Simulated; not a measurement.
## Screening in ZrSe2 (P-3m1)

How strongly does ZrSe2 (P-3m1) screen? Routes: perturbation theory, a sum over states and the RPA step of G0W0.

Main program and level: unnamed code; linear response on PBE, plane waves, PAW.

Report form: the programs' logs are mostly left out.

## 1. Starting point

The structure is trigonal, space group P-3m1 (No. 164). The conventional cell has a = 3.766 Å, b = 3.766 Å, c = 6.150 Å, α = 90.00°, β = 90.00°, γ = 120.00°. Nearest to Zr lie 6 Se at 2.69 Å. Nearest to Se lie 3 Zr at 2.69 Å. Farther neighbours and most contacts between anions are not listed.

Geometry: measured lattice cell, ions relaxed with PBE; the structure entry is the Materials Project's. The runs that relaxed it are not among those shown.

## 2. Response to a homogeneous field

The response to a uniform field gives ε∞, a yardstick for the screening that GW builds on its mesh.

This step: dielectric response by perturbation theory, PBE, plane waves, PAW; PAW set soft_1.

The input, input.yaml:

```yaml
crystal:
  lattice:
    - [3.766, 0.0, 0.0]
    - [-1.883, 3.261452, 0.0]
    - [0.0, 0.0, 6.15]
  atoms:
    - { symbol: Zr, position: [0.0, 0.0, 0.0] }
    - { symbol: Se, position: [0.6666666667, 0.3333333333, 0.7419461872] }
    - { symbol: Se, position: [0.3333333333, 0.6666666667, 0.2580538128] }
kpoints:
  mp_grid: { grid: [6, 6, 4] }
hamiltonian:
  xc: pbe
  pseudopotentials: { kind: paw, paw: { folder: soft_1 } }
scf:
  occupations: { method: fixed }
dielectric: {}
```

Launch:

```
$ dft run input.yaml --threads 3 --pin off --max-ram 92160MiB --backend cuda --events-out ev --progress --plain --runs-dir out --devices 1 --max-vram 13GiB
```

Elapsed: 2.1 min, on 1 × NVIDIA H100 80GB HBM3 (shared by 6 runs) with 3 threads of AMD EPYC 7R13 (Zen 3), shared host; peak memory 4.6 GiB.

Numbers from this step:

```
stated error of ε∞ : 0.13
```

One over ε∞ averages 0.08, well under the quarter of exact exchange in PBE0, which by this rule of thumb may open the gap too far.

High-frequency dielectric tensor:

```
16.50  0.00  0.00
 0.00 16.50  0.00
 0.00  0.00  8.22
```

Born effective charge (e), principal values of the symmetric part by kind of site:

```tsv
atom	atoms with these values	low	middle	high	mean
Zr1	1	2.05	7.56	7.56	5.72
Se2	2	-3.78	-3.78	-1.02	-2.86
```

In full for Zr1:

```
7.56 0.00 0.00
0.00 7.56 0.00
0.00 0.00 2.05
```

## 3. Independent-particle spectrum

The independent-particle spectrum shows where the oscillator strength lies, before excitons and local fields.

This step: independent-particle optics on PBE, plane waves, PAW; PAW set soft_1.

Changes to input.yaml since step 2:

```diff
@@ -10,3 +10,3 @@
 kpoints:
-  mp_grid: { grid: [6, 6, 4] }
+  mp_grid: { grid: [12, 12, 4] }
 hamiltonian:
@@ -16,2 +16,4 @@
   occupations: { method: fixed }
-dielectric: {}
+  n_extra_bands: 51
+output:
+  optics: { e_range: [0, 25], de: 0.1, sigma: 0.2 }
```

Elapsed: 1.9 min, on 1 × NVIDIA H100 80GB HBM3 (shared by 6 runs) with 3 threads; peak memory 1.7 GiB.

Numbers from this step:

| Item | Value |
| --- | --- |
| ε∞ without local fields (xx, yy, zz) | 17.39, 17.39, 11.61 |
| electrons in the f-sum (xx, yy, zz) | 24.08, 24.08, 24.07 |
| bands in the explicit sum (the static value is completed to all bands) | 73 |

The sum gives ε∞ = 17.39 and 11.61 without local fields.

The ε₂ has structure finer than the step of the table below, so its rows give means over 1 eV, whole bins alone (the curve runs from 0 to 25 eV). Peaks (eV: height): xx=yy 1.8: 30.1, 5.2: 11.5; zz 1.5: 10.8, 5.4: 10.6, 7.4: 7.68.

Independent particles, no local fields, Gaussian width 0.2 eV. The ε₂ by photon energy; means over each step:

```tsv
photon energy (eV)	xx=yy	zz
1	6.18	3.55
2	20.9	7.27
3	4.61	4.07
4	8.25	7.17
5	10.9	10.4
6	7.03	8.17
7	4.23	6.72
8	3.65	6.20
9	4.18	3.98
10	2.68	2.30
11	2.39	2.20
12	2.47	2.32
13	1.82	2.35
14	1.36	1.22
15	1.06	0.774
16	0.562	0.544
17	0.389	0.494
18	0.285	0.350
19	0.249	0.265
20	0.230	0.211
21	0.211	0.169
22	0.158	0.146
23	0.134	0.142
24	0.117	0.132
```

Independent particles, no local fields, Gaussian width 0.2 eV. Table of loss function by photon energy; read off at these points:

```tsv
photon energy (eV)	xx=yy	zz
0.0	0	0
1.0	0.00282	0.00396
2.0	0.0394	0.0807
3.0	0.140	0.0566
4.0	0.0680	0.0431
5.0	0.0850	0.0824
6.0	0.139	0.134
7.0	0.230	0.151
8.0	0.287	0.175
9.0	0.217	0.216
10.0	0.315	0.376
11.0	0.425	0.451
12.0	0.400	0.441
13.0	0.418	0.330
14.0	0.582	0.423
15.0	0.471	0.595
16.0	0.879	1.17
17.0	1.53	1.46
18.0	3.47	2.78
18.2	3.68	2.86
19.0	3.36	3.79
20.0	2.05	2.34
21.0	1.27	1.28
22.0	0.788	0.662
23.0	0.443	0.444
24.0	0.304	0.317
25.0	0.192	0.201
```

## 4. RPA screening from the G0W0 run

G0W0 replaces the xc potential by the self-energy, built once from these orbitals. Only a window of levels is corrected, while the sums run over the empty bands that the input names. This step takes PAW set soft_1 files.

This step: G0W0 on PBE, plane waves, PAW; PAW set soft_1.

input.yaml, the sections that differ from step 3:

```yaml
kpoints:
  mp_grid: { grid: [6, 6, 4] }
scf:
  occupations: { method: fixed }
gw:
  n_empty_bands: 485
  ecut_chi: 200.0
  qp_bands: [v2, c2]
  qp_kpoints: band_edges
  screening: { model: contour_deformation }
# crystal, hamiltonian: as in step 3
# output: removed
```

It took 65 s on 1 × NVIDIA H100 80GB HBM3 (shared by 6 runs) with 3 threads; peak memory 2.4 GiB; 2 min of CPU time.

Numbers from this step:

```yaml
bands_summed: 507
rpa_eps_infinity_on_this_mesh_eigenvalues: 8.175, 23.29, 23.29
plane_waves_in_the_screening_matrix: 525
g0w0_gap_on_the_mesh: 0.9461 eV
k_of_the_valence_top: 0, 0, 0
k_of_the_conduction_bottom: 0, -0.5, -0.5
starting_gap_on_the_mesh: 0.1989 eV
least_direct_g0w0_gap_on_the_computed_points: 1.891 eV
```

The gap on the mesh goes from 0.20 eV to 0.95 eV, a correction of +0.75 eV. Between the two edge states, bare exchange in place of the xc potential would open the gap by 6.30 eV, and correlation takes back 5.55 eV.

Mean over the mesh in bins of 0.25 1/Å. Static inverse dielectric function, diagonal against length of q+G:

```tsv
length of q+G (Å⁻¹)	static inverse dielectric function, diagonal
0.30	0.118
0.54	0.165
0.78	0.228
0.99	0.294
1.23	0.372
1.49	0.454
1.75	0.533
2.01	0.606
2.27	0.667
2.51	0.715
2.76	0.755
3.01	0.790
3.25	0.819
3.50	0.846
3.75	0.871
4.00	0.892
4.25	0.910
4.50	0.925
4.75	0.937
5.00	0.947
5.25	0.956
5.50	0.962
5.75	0.968
6.00	0.973
6.24	0.978
6.50	0.981
6.75	0.985
7.01	0.987
7.19	0.989
```

## 5. The values together

Times are wall times on 1 × NVIDIA H100 80GB HBM3 (shared by 6 runs) with 3 threads of AMD EPYC 7R13 (Zen 3), shared host, good to a factor of about two.

```tsv
method	mesh	ε∞, low	middle	high	mean	time
perturbation theory (local fields and xc kernel)	6×6×4 (response on 1568 points)	8.22	16.50	16.50	13.74	2.1 min
sum over states (no local fields)	12×12×4	11.61	17.39	17.39	15.46	1.9 min
RPA with local fields, on the GW mesh	6×6×4	8.18	23.29	23.29	18.25	65 s
```

## 6. Summary of results

* perturbation theory (local fields and xc kernel): 8.22, 16.50, 16.50
* sum over states (no local fields): 11.61, 17.39, 17.39
* RPA with local fields, on the GW mesh: 8.18, 23.29, 23.29

What this shows: Mean Born effective charge: Zr1 5.72, Se2 -2.86 e. Distinct peaks of the ε₂ (xx=yy) stand at 1.8 and 5.2 eV; the one at 1.8 eV is strongest. The loss function (xx=yy) has its highest peak at 18.2 eV. The sum without local fields gives 15.46 in the mean against 13.74 by perturbation theory; local fields lower ε∞ and the xc kernel gives part of it back, though the sum also carries the error of its own mesh. The RPA values on the 6×6×4 mesh average 1.33 times those of perturbation theory (means 18.25 and 13.74, which can hide unlike anisotropies). Without the xc kernel RPA should lie a little lower; it lies higher here. Perturbation theory sums its response on a denser mesh of its own, so the coarser sum of the GW run is the likely cause. PBE usually puts the gap too low, which tends to raise ε∞. Ions are clamped, so the lattice part of the static constant is not in these numbers.

[Paths, hosts, dates, memory and timing lines, banners, echoed tables and standing remarks are left out of the program output.]

[Logs are printed without paths, hosts, clocks, repeated set-up lines and the standing remarks that a program may print on its own settings, such as how far it seeks lower states.]

[Runs of the session that timed out or met a known fault of the program may be left out.]

[Cells called generated may have been cut or substituted from an entry of the Crystallography Open Database or the Materials Project.]

[Hosts, paths, dates, database ids (printed as entryN), source tags and the programs' standing remarks are cut or masked in the printed files.]
